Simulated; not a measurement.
Computed results, one entry a study.

```json
{"subject": "La3Al (P6_3/mmc): relaxation for a chemical potential", "lattice_ang": [[7.0824, 0.0, 0.0], [-3.5412, 6.1336, 0.0], [0.0, 0.0, 5.3716]], "atoms": [["La", 0.181, 0.3619, 0.75], ["La", 0.6381, 0.819, 0.75], ["La", 0.181, 0.819, 0.75], ["La", 0.819, 0.6381, 0.25], ["La", 0.3619, 0.181, 0.25], ["La", 0.819, 0.181, 0.25], ["Al", 0.6667, 0.3333, 0.75], ["Al", 0.3333, 0.6667, 0.25]], "method": "plane-wave PAW DFT, PBEsol; relaxation of a reference phase for chemical potentials; PAW set soft_1", "program": "unnamed code", "settings": "cutoff 420 eV, 6×6×7 k-mesh, smearing width 0.05 eV, PAW set soft 1", "cost": "1 run, 28 s in all on 4 threads of Arm Neoverse V1, shared host (the runs of this entry)", "results": {"formation_energy_from_la_dhcp_and_al_fcc": "-0.212 eV/atom", "volume_per_atom_start_and_end": "31.06 and 29.17 Å³", "cell_vectors_at_the_end_lengths": "7.082, 7.082, 5.372 Å"}}
```

[Logs are printed without paths, hosts, clocks, repeated set-up lines and the standing remarks that a program may print on its own settings, such as how far it seeks lower states.]

[Hosts, paths, dates, database ids (printed as entryN), source tags and the programs' standing remarks are cut or masked in the printed files.]
